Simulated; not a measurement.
**Polarisability and absorbance of two-dimensional CdH2SO (model structure)**

A sheet has no bulk dielectric constant, so the results for CdH2SO (model structure) are given per area. The structure is a model built here, which may or may not match a known phase.

Calculated with an electronic-structure code; DFT, PBE, plane-wave PAW, default files, scalar-relativistic, independent-particle optical response without local fields.

**1. Starting point**

The cell holds 5 atoms: 1 Cd, 1 S, 1 O and 2 H. Cell: a = 3.881 Å, b = 3.881 Å, c = 33.006 Å, α = 90.0°, β = 90.0°, γ = 120.0°. The O of the upper face replaced by S in a single layer of CdH2O2. Vacuum lies along c. The height across the vacuum is the one that the program set for its solve, not the one typed.

Coordinates:

```cif
data_structure
_symmetry_space_group_name_H-M 'P 1'
_symmetry_Int_Tables_number 1
_cell_length_a 3.8806
_cell_length_b 3.8806
_cell_length_c 33.0055
_cell_angle_alpha 90.000
_cell_angle_beta 90.000
_cell_angle_gamma 120.000
_cell_volume 430.44
loop_
_atom_site_label
_atom_site_type_symbol
_atom_site_fract_x
_atom_site_fract_y
_atom_site_fract_z
_atom_site_occupancy
Cd1 Cd 0.33333 0.66667 0.30555 1
S2 S 0.00000 0.00000 0.34292 1
O3 O 0.66667 0.33333 0.26819 1
H4 H 0.00000 0.00000 0.37528 1
H5 H 0.66667 0.33333 0.23582 1
```

**2. Relaxation**

Spectra hang on bond lengths, so the cell is first brought to its minimum.

This step: DFT, PBE, plane-wave PAW, default files, scalar-relativistic, relaxation.

input.yaml

```yaml
crystal:
  lattice:
    - [3.88059981, 0.0, 0.0]
    - [-1.9402999, 3.36069802, 0.0]
    - [0.0, 0.0, 20.16976015]
  atoms:
    - { symbol: Cd, position: [0.33333333, 0.66666667, 0.5] }
    - { symbol: S, position: [0.0, 0.0, 0.56114356] }
    - { symbol: O, position: [0.66666667, 0.33333333, 0.43885644] }
    - { symbol: H, position: [0.0, 0.0, 0.61410086] }
    - { symbol: H, position: [0.66666667, 0.33333333, 0.38589914] }
  periodic: [true, true, false]
kpoints:
  mp_grid: { grid: [8, 8, 1] }
scf:
  occupations: { method: fermi_dirac, width: 0.05 }
hamiltonian:
  xc: pbe
  pseudopotentials: { kind: paw }
output:
  forces: true
  stress: true
relax:
  f_tol: 0.02
  max_steps: 50
  cell: {}
```

The run is started by

```sh
$ dft run input.yaml --threads 4 --pin off --max-ram 8192MiB --backend cpu --events-out ev --progress --plain --runs-dir out
```

Numbers of over 12 decimals in the logs are rounded to 6 here.

Log:

```text
Warning: crystal.periodic: the lattice vector that does not repeat stood 0.000° off the slab's normal, 20.170 Å along it as the deck builds it. The run solves the slab on a vector along the normal, 33.006 Å long, with every atom where it was (on the deck's vector they left 15.57 Å outside them, and the widest stretch free of ions among them is 1.23 Å). A fractional position that the run reports is one of the run's ce [...]
crystal.periodic: the lattice vector that does not repeat stood 0.000° off the slab's normal, 20.170 Å along it as the deck builds it. The run solves the slab on a vector along the normal, 33.006 Å long, with every atom where it was (on the deck's vector they left 15.57 Å outside them, and the widest stretch free of ions among them is 1.23 Å). A fractional position that the run reports is one of the run's cell, which [...]
Engine: dft, x86_64-unknown-linux-gnu
Pseudopotentials: kind: paw
Pseudopotential: Cd, paw, valence charge 20, recommended cutoff 420 eV (normal), Cd.paw
Pseudopotential: S, paw, valence charge 6, recommended cutoff 420 eV (normal), S.paw
Pseudopotential: O, paw, valence charge 6, recommended cutoff 420 eV (normal), O.paw
Pseudopotential: H, paw, valence charge 1, recommended cutoff 420 eV (normal), H.paw
Functional definition: PBE
  parameter kappa = 0.804
  parameter beta = 0.066725
  exchange = pbe_x(kappa = kappa, mu = beta*pi^2/3)
  correlation = pbe_c(beta = beta)
Crystal: 5 atoms, lattice volume = 430.443 Å³
Basis set: ecut = 420 eV, 8499 PW (Γ), exchange–correlation on 54×54×450 points (8 copies of the dense FFT grid, shifted against one another)
Bands: 22, of which v1, the nominal top of the filled ones, is band 17 counted from 1 (16 counted from 0)
Symmetry: 6 space group operations
Space group: P3m1 (ITA 156), of the structure as read, at distance tolerance 7.6e-5 Å
k-points: 10 of 64 (time reversal used)
Non-local potential: Cd, projectors of the file, l = 0: 3, l = 1: 2, l = 2: 2, l = 3: 1
Non-local potential: S, projectors of the file, l = 0: 2, l = 1: 2, l = 2: 2
Non-local potential: O, projectors of the file, l = 0: 2, l = 1: 2, l = 2: 1
Non-local potential: H, projectors of the file, l = 0: 2, l = 1: 1
PAW form: soft (Blöchl's): semilocal exchange-correlation on the pseudo side does not see the compensation charge
PAW one-centre angular grid: Cd, 590 points (default); XC on 64 Gauss nodes
PAW one-centre angular grid: S, 110 points (default); XC on 64 Gauss nodes
PAW one-centre angular grid: O, 110 points (default); XC on 64 Gauss nodes
PAW one-centre angular grid: H, 110 points (default); XC on 64 Gauss nodes
Initial density: superposition of atomic densities (neutral atoms: chi_scale 0, normalization atom), corrected by the library's trained network
Initial wavefunctions: pseudopotential atomic-orbital guess
Functional: x = pbe(κ = 0.804, μ = 0.219515), c = pbe(β = 0.066725)
SCF iter   1: F=—  HF=-9754.096319 eV  |F-HF|=—  |Δ(HF+E_count)|=         —  Δρ=1.24e-3  dr2=3.42e-2  ethr=1.77e-3  ⟨swp⟩=11.6  Hψ=1617  notcnv=0
preconditioner: auto → Resta (q_TF=auto, 1.787 Å⁻¹)  ε∞=1.6  [insulator: Δε(μ)=2.586 eV  Ē_g=11.760 eV  σ=0.050 eV  W_gap=1.00  n_scr=18 (ndim 8)  ℏωp=9.1 eV  f_vac=0.811  D(μ)=0.00/eV (n_scr^D=0)  ε∞_Penn≈1.6  vacuum switching on, ρ_ref=1.0e-2 e/Å³]
SCF iter   2: F=—  HF=-9754.089738 eV  |F-HF|=—  |Δ(HF+E_count)|=   6.58e-3  Δρ=8.56e-4  dr2=6.92e-3  ethr=1.01e-4  ⟨swp⟩=3.5  Hψ=489  notcnv=0  defer=9
SCF iter   3: F=—  HF=-9754.089552 eV  |F-HF|=—  |Δ(HF+E_count)|=   1.87e-4  Δρ=3.83e-4  dr2=1.59e-3  ethr=2.04e-5  ⟨swp⟩=2.6  Hψ=373  notcnv=0  defer=9
SCF iter   4: F=—  HF=-9754.090166 eV  |F-HF|=—  |Δ(HF+E_count)|=   6.14e-4  Δρ=2.03e-4  dr2=1.86e-4  ethr=4.66e-6  ⟨swp⟩=3.1  Hψ=366  notcnv=0  defer=9
SCF iter   5: F=—  HF=-9754.090137 eV  |F-HF|=—  |Δ(HF+E_count)|=   2.88e-5  Δρ=1.14e-4  dr2=5.08e-5  ethr=5.48e-7  ⟨swp⟩=2.5  Hψ=372  notcnv=0  defer=9
SCF iter   6: F=—  HF=-9754.090129 eV  |F-HF|=—  |Δ(HF+E_count)|=   8.46e-6  Δρ=2.66e-5  dr2=2.08e-6  ethr=1.49e-7  ⟨swp⟩=2.0  Hψ=346  notcnv=0  defer=9
SCF iter   7: F=—  HF=-9754.090133 eV  |F-HF|=—  |Δ(HF+E_count)|=   3.92e-6  Δρ=7.93e-6  dr2=2.67e-7  ethr=6.12e-9  ⟨swp⟩=2.7  Hψ=421  notcnv=0  defer=9
SCF iter   8: F=-9754.090133 eV  HF=-9754.090133 eV  |F-HF|=3.27e-9  |Δ(HF+E_count)|=   2.13e-7  Δρ=2.20e-6  dr2=2.01e-8  ethr=2.94e-10  ⟨swp⟩=5.6  Hψ=861  notcnv=0
SCF 1 converged in 8 iterations: F = -9754.090133 eV  dr2 = 2.01e-8
  greatest PAW one-centre occupation: 1.000 electrons in one spin orbital (limit 2), on the Cd atom at site 0 (counted from 0), in its partial waves of l = 0
relax step   1: F+E_penalty+E_count = -9754.09013287 eV  Δ(F+E_penalty+E_count) = +0.000e0 eV  max|allowed force component| = 1.539e1 eV/Å  Δτ_max = 0.0000 Å  P = +0.663 N/m  Ω = 430.443 Å³  fix = [c, alpha, beta]  reactions: c +0.000 N/m  (8 SCF iters, dr2 threshold 1.00e-7 eV, accepted)
Crystal: 5 atoms, lattice volume = 433.065 Å³
Basis set: ecut = 420 eV, 8559 PW (Γ), exchange–correlation on 54×54×450 points (8 copies of the dense FFT grid, shifted against one another)
Initial density: handed on by an earlier stage of this run
Initial wavefunctions: those handed on with the density
iter 1 solved again at ethr=1.50e-3 eV; its pass at ethr=3.10e-3 eV (dr2=5.10e-1 eV) is discarded
SCF iter   1: F=—  HF=-9755.841448 eV  |F-HF|=—  |Δ(HF+E_count)|=         —  Δρ=1.14e-2  dr2=5.21e-1  ethr=1.50e-3  ⟨swp⟩=1.1  Hψ=1359  notcnv=0
preconditioner: auto → Resta (q_TF=auto, 1.785 Å⁻¹)  ε∞=1.6  [insulator: Δε(μ)=2.208 eV  Ē_g=11.755 eV  σ=0.050 eV  W_gap=1.00  n_scr=18 (ndim 8)  ℏωp=9.1 eV  f_vac=0.818  D(μ)=0.00/eV (n_scr^D=0)  ε∞_Penn≈1.6  vacuum switching on, ρ_ref=1.0e-2 e/Å³]
SCF iter   2: F=—  HF=-9755.700525 eV  |F-HF|=—  |Δ(HF+E_count)|=   1.41e-1  Δρ=4.86e-3  dr2=4.21e-2  ethr=1.50e-3  ⟨swp⟩=4.2  Hψ=747  notcnv=0  defer=9
SCF iter   3: F=—  HF=-9755.696545 eV  |F-HF|=—  |Δ(HF+E_count)|=   3.98e-3  Δρ=1.54e-3  dr2=6.75e-3  ethr=1.24e-4  ⟨swp⟩=3.9  Hψ=458  notcnv=0  defer=9
SCF iter   4: F=—  HF=-9755.696894 eV  |F-HF|=—  |Δ(HF+E_count)|=   3.49e-4  Δρ=5.31e-4  dr2=2.05e-3  ethr=1.99e-5  ⟨swp⟩=3.0  Hψ=395  notcnv=0  defer=10
SCF iter   5: F=—  HF=-9755.696649 eV  |F-HF|=—  |Δ(HF+E_count)|=   2.45e-4  Δρ=1.59e-4  dr2=8.70e-5  ethr=6.02e-6  ⟨swp⟩=2.9  Hψ=364  notcnv=0  defer=9
SCF iter   6: F=—  HF=-9755.696613 eV  |F-HF|=—  |Δ(HF+E_count)|=   3.63e-5  Δρ=8.73e-5  dr2=3.28e-5  ethr=2.56e-7  ⟨swp⟩=2.9  Hψ=373  notcnv=0  defer=9
[...]
SCF iter   2: F=—  HF=-9755.991221 eV  |F-HF|=—  |Δ(HF+E_count)|=   7.32e-2  Δρ=4.83e-3  dr2=5.12e-2  ethr=9.62e-4  ⟨swp⟩=3.8  Hψ=636  notcnv=0  defer=5
SCF iter   3: F=—  HF=-9755.987335 eV  |F-HF|=—  |Δ(HF+E_count)|=   3.89e-3  Δρ=2.56e-3  dr2=1.79e-2  ethr=1.51e-4  ⟨swp⟩=3.0  Hψ=462  notcnv=0  defer=8
SCF iter   4: F=—  HF=-9755.984790 eV  |F-HF|=—  |Δ(HF+E_count)|=   2.54e-3  Δρ=8.09e-4  dr2=1.35e-3  ethr=5.26e-5  ⟨swp⟩=2.1  Hψ=414  notcnv=0  defer=8
SCF iter   5: F=—  HF=-9755.984883 eV  |F-HF|=—  |Δ(HF+E_count)|=   9.22e-5  Δρ=1.29e-4  dr2=5.48e-5  ethr=3.98e-6  ⟨swp⟩=2.6  Hψ=337  notcnv=0  defer=8
SCF iter   6: F=—  HF=-9755.984899 eV  |F-HF|=—  |Δ(HF+E_count)|=   1.64e-5  Δρ=2.20e-5  dr2=2.39e-6  ethr=1.61e-7  ⟨swp⟩=2.4  Hψ=344  notcnv=0  defer=8
SCF iter   7: F=-9755.984900 eV  HF=-9755.984900 eV  |F-HF|=2.43e-7  |Δ(HF+E_count)|=   8.52e-7  Δρ=9.01e-6  dr2=4.43e-7  ethr=1.47e-9  ⟨swp⟩=6.5  Hψ=956  notcnv=0
SCF 3 converged in 7 iterations: F = -9755.984900 eV  dr2 = 4.43e-7
relax step   3: F+E_penalty+E_count = -9755.98489958 eV  Δ(F+E_penalty+E_count) = -2.883e-1 eV  max|allowed force component| = 2.185e0 eV/Å  Δτ_max = 0.1556 Å  P = +0.065 N/m  Ω = 428.183 Å³  energy of the carried Pulay correction = +7.320e-4 eV  fix = [c, alpha, beta]  reactions: c +0.000 N/m  (7 SCF iters, dr2 threshold 5.00e-7 eV, accepted)
[...]
relax step   4: F+E_penalty+E_count = -9756.06100004 eV  Δ(F+E_penalty+E_count) = -7.610e-2 eV  max|allowed force component| = 2.022e-1 eV/Å  Δτ_max = 0.0861 Å  P = +0.510 N/m  Ω = 434.177 Å³  energy of the carried Pulay correction = -1.201e-3 eV  fix = [c, alpha, beta]  reactions: c +0.000 N/m  (7 SCF iters, dr2 threshold 5.00e-7 eV, accepted)
[...]
relax step   5: F+E_penalty+E_count = -9756.06449197 eV  Δ(F+E_penalty+E_count) = -3.492e-3 eV  max|allowed force component| = 4.903e-2 eV/Å  Δτ_max = 0.0167 Å  P = +0.232 N/m  Ω = 437.424 Å³  energy of the carried Pulay correction = -2.237e-3 eV  fix = [c, alpha, beta]  reactions: c +0.000 N/m  (6 SCF iters, dr2 threshold 5.00e-7 eV, accepted)
[...]
relax step   6: F+E_penalty+E_count = -9756.06443326 eV  Δ(F+E_penalty+E_count) = +5.871e-5 eV  max|allowed force component| = 3.446e-2 eV/Å  Δτ_max = 0.0021 Å  P = +0.070 N/m  Ω = 439.359 Å³  energy of the carried Pulay correction = -2.851e-3 eV  fix = [c, alpha, beta]  reactions: c +0.000 N/m  (5 SCF iters, dr2 threshold 1.50e-7 eV, accepted)
[...]
relax step   7: F+E_penalty+E_count = -9756.06422378 eV  Δ(F+E_penalty+E_count) = +2.095e-4 eV  max|allowed force component| = 1.167e-2 eV/Å  Δτ_max = 0.0020 Å  P = +0.013 N/m  Ω = 440.322 Å³  energy of the carried Pulay correction = -3.156e-3 eV  fix = [c, alpha, beta]  reactions: c +0.000 N/m  (5 SCF iters, dr2 threshold 7.42e-8 eV, accepted)
Initial wavefunctions: pseudopotential atomic-orbital guess (no wavefunctions were taken with the density)
iter 1 solved again at ethr=1.97e-6 eV; its pass at ethr=3.10e-3 eV (dr2=6.71e-4 eV) is discarded
SCF iter   1: F=—  HF=-9756.066255 eV  |F-HF|=—  |Δ(HF+E_count)|=         —  Δρ=7.76e-5  dr2=2.94e-6  ethr=1.97e-6  ⟨swp⟩=4.1  Hψ=2137  notcnv=0
eigensolver tolerance schedule: the retry pair's looser diagonalisation over-reported the residual by 227.21 of it (diagonalisation noise at 0.17 of the residual, at the tolerance the schedule requests for it); recorded, not acted on — ethr = c·dr2/N_el stays at c = 1.0e-1
preconditioner: auto → Resta (q_TF=auto, 1.780 Å⁻¹)  ε∞=1.6  [insulator: Δε(μ)=1.530 eV  Ē_g=11.316 eV  σ=0.050 eV  W_gap=1.00  n_scr=18 (ndim 8)  ℏωp=9.0 eV  f_vac=0.811  D(μ)=0.00/eV (n_scr^D=0)  ε∞_Penn≈1.6  vacuum switching on, ρ_ref=9.3e-3 e/Å³]
SCF iter   2: F=—  HF=-9756.067115 eV  |F-HF|=—  |Δ(HF+E_count)|=   8.61e-4  Δρ=3.86e-5  dr2=1.44e-6  ethr=8.65e-9  ⟨swp⟩=3.0  Hψ=506  notcnv=0
SCF iter   3: F=—  HF=-9756.067433 eV  |F-HF|=—  |Δ(HF+E_count)|=   3.18e-4  Δρ=2.08e-5  dr2=3.74e-7  ethr=4.25e-9  ⟨swp⟩=2.1  Hψ=355  notcnv=0
SCF iter   4: F=—  HF=-9756.067609 eV  |F-HF|=—  |Δ(HF+E_count)|=   1.76e-4  Δρ=2.32e-6  dr2=2.51e-8  ethr=1.10e-9  ⟨swp⟩=3.0  Hψ=421  notcnv=0  defer=1
SCF iter   5: F=—  HF=-9756.067613 eV  |F-HF|=—  |Δ(HF+E_count)|=   4.07e-6  Δρ=1.07e-6  dr2=1.45e-9  ethr=7.39e-11  ⟨swp⟩=3.2  Hψ=390  notcnv=0  defer=1
SCF iter   6: F=—  HF=-9756.067614 eV  |F-HF|=—  |Δ(HF+E_count)|=   1.34e-6  Δρ=3.22e-7  dr2=2.27e-10  ethr=4.28e-12  ⟨swp⟩=2.5  Hψ=398  notcnv=0  defer=1
SCF iter   7: F=—  HF=-9756.067614 eV  |F-HF|=—  |Δ(HF+E_count)|=   7.91e-8  Δρ=5.71e-8  dr2=2.67e-11  ethr=1.00e-12  ⟨swp⟩=2.6  Hψ=420  notcnv=0  defer=1
SCF iter   8: F=-9756.067614 eV  HF=-9756.067614 eV  |F-HF|=9.29e-9  |Δ(HF+E_count)|=   2.32e-8  Δρ=1.95e-8  dr2=9.96e-13  ethr=1.00e-12  ⟨swp⟩=7.8  Hψ=1058  notcnv=0
SCF 8 converged in 8 iterations: F = -9756.067614 eV  dr2 = 9.96e-13
relax step   8: F+E_penalty+E_count = -9756.06761431 eV  Δ(F+E_penalty+E_count) = -3.391e-3 eV  max|allowed force component| = 1.172e-2 eV/Å  Δτ_max = 0.0000 Å  P = +0.042 N/m  Ω = 440.322 Å³  fix = [c, alpha, beta]  reactions: c +0.000 N/m  stress off target by 4.19e-2 N/m on what of the cell is left free  SCF on the basis re-selected at this cell (its energy is not comparable with the rows above)  (8 SCF iters)
basis re-selected at this cell: Δ(F+E_penalty+E_count) = -3.391e-3 eV, ΔP = +0.029 N/m vs the last step (what re-selecting the basis moved, of the pressure what is left beyond the Pulay correction that the steps carried, after the strain that the cell walked since its last selection, with what the two solves' SCF thresholds leave and, on support functions, any second-order correction that the steps lacked; it is no m [...]
SCF converged after 8 iterations
Free energy (F): -9756.067614 eV
Harris-Foulkes:  -9756.067614 eV  (|F-HF|=9.29e-9)
Internal energy: -9756.067614 eV  (E = F + TS)
E sigma→0 (E₀):  -9756.067614 eV
Entropy (-TS):   -0.000000 eV (-0.000 meV/atom)
Fermi energy:    -3.447072 eV
--- Per-component energies (eV) ---
  E_band       = -885.181887
  E_kinetic    = 812.564367
  E_local      = -60024.880750  (includes V_loc(G=0)·N_el)
  E_nonlocal   = 115.064937
  E_hartree    = 29610.377258
  E_xc         = -363.872247
  E_vxc        = -423.950755  (∫ρ·V_xc dr)
  E_paw        = -4844.386056  (= ΣΔE_a)
  E_vpaw       = -584.734073  (= ΣTr[D̂ρ^β])
  E_aug_tail   = -0.000053  (compensation charges beyond the density's cutoff)
  E_ewald      = 24939.064928
  E_smearing   = -0.000000  (= −TS)
  E_closure    = -0.000000  (closes the sum)
  Σ components = -9756.067614   (vs F -9756.067614, Δ=0.00e0)
--- Forces (eV/Å), atoms counted from 1 ---
  atom   1  Cd    -0.00000000    -0.00000000     0.01172397
  atom   2  S      0.00000000     0.00000000     0.00203039
  atom   3  O      0.00000000    -0.00000000    -0.01061562
  atom   4  H     -0.00000000    -0.00000000    -0.00739042
  atom   5  H      0.00000000     0.00000000     0.00425307
  max |Σ_I F_I| component: 1.39e-6 eV/Å
--- 2D stress c σ (N/m, compression-positive) ---
        0.041908       0.000000      -0.000000
        0.000000       0.041908       0.000000
       -0.000000       0.000000       0.000000
  P = ½ c Tr σ = 0.0419 N/m
--- Relaxed structure (7 steps of the walk, 7 accepted, 1 SCFs on fresh bases) ---
  F+E_penalty+E_count = -9756.06761431 eV   max|allowed force component| = 1.172e-2 eV/Å   (the final SCF, on the basis selected at the relaxed cell)
  cell:  # Å, volume = 440.3219 Å³
    - [3.924880, -2.919690914590364e-9, 0]
    - [-1.962440, 3.399046, 0]
    - [0, 0, 33.005548]
  atoms:
    - { symbol: Cd, position: [0.333333, 0.666667, 0.299849] }
    - { symbol: S, position: [-5.921189473628625e-17, -3.592045902024541e-17, 0.339463] }
    - { symbol: O, position: [0.666667, 0.333333, 0.268765] }
    - { symbol: H, position: [-5.921189473628622e-17, -3.860871976443572e-17, 0.380366] }
    - { symbol: H, position: [0.666667, 0.333333, 0.239312] }
```

It took 14 s on 4 threads of Intel Xeon Platinum 8488C (Sapphire Rapids), shared host; peak memory 0.78 GiB; 50 s of CPU time.

With the open boundary the program solves in a cell lengthened to 33.0 Å along the normal; volumes below are of that cell.

The steps of the relaxation:

| step | energy less that of the first step (eV) | largest force component (eV/Å) | volume (Å³) |
| --- | --- | --- | --- |
| 1 | 0.0000 | 15.3948 | 430.44 |
| 2 | -1.6065 | 5.1591 | 433.06 |
| 3 | -1.8948 | 2.1847 | 428.18 |
| 4 | -1.9709 | 0.2022 | 434.18 |
| 5 | -1.9744 | 0.0490 | 437.42 |
| 6 | -1.9743 | 0.0345 | 439.36 |
| 7 | -1.9741 | 0.0117 | 440.32 |
| 8* | -1.9775 | 0.0117 | 440.32 |

Relaxation steps marked * repeat the geometry before them on a plane-wave basis chosen anew for their cell, so energy and pressure can jump there.

The run keeps the 6 symmetry operations that it works with, so distortions that break them were not tested.

| cell as run | before | after | change |
| --- | --- | --- | --- |
| a (Å) | 3.881 | 3.925 | +1.1 % |
| b (Å) | 3.881 | 3.925 | +1.1 % |

The atoms that moved most (Å, along periodic axes as changes of fractional coordinates times the final cell, across vacuum about the mean position):

| atom | dx | dy | dz | length |
| --- | --- | --- | --- | --- |
| Cd1 | 0.000 | 0.000 | -0.188 | 0.188 |
| H4 | 0.000 | 0.000 | 0.168 | 0.168 |
| H5 | 0.000 | 0.000 | 0.115 | 0.115 |
| S2 | 0.000 | 0.000 | -0.114 | 0.114 |
| O3 | 0.000 | 0.000 | 0.019 | 0.019 |

The relaxed structure:

```xyz
5
Lattice="3.9249 0.0000 0.0000 -1.9624 3.3990 0.0000 0.0000 0.0000 33.0055" Properties=species:S:1:pos:R:3
Cd    0.0000    2.2660    9.8967
S     0.0000    0.0000   11.2042
O     1.9624    1.1330    8.8707
H     0.0000    0.0000   12.5542
H     1.9624    1.1330    7.8986
```

The relaxation ends with a largest force component of 0.012 eV/Å.

(Part 1 of 2 ends here.)

[Logs are printed without paths, hosts, clocks, repeated set-up lines and the standing remarks that a program may print on its own settings, such as how far it seeks lower states.]

[Hosts, paths, dates, database ids (printed as entryN), source tags and the programs' standing remarks are cut or masked in the printed files.]
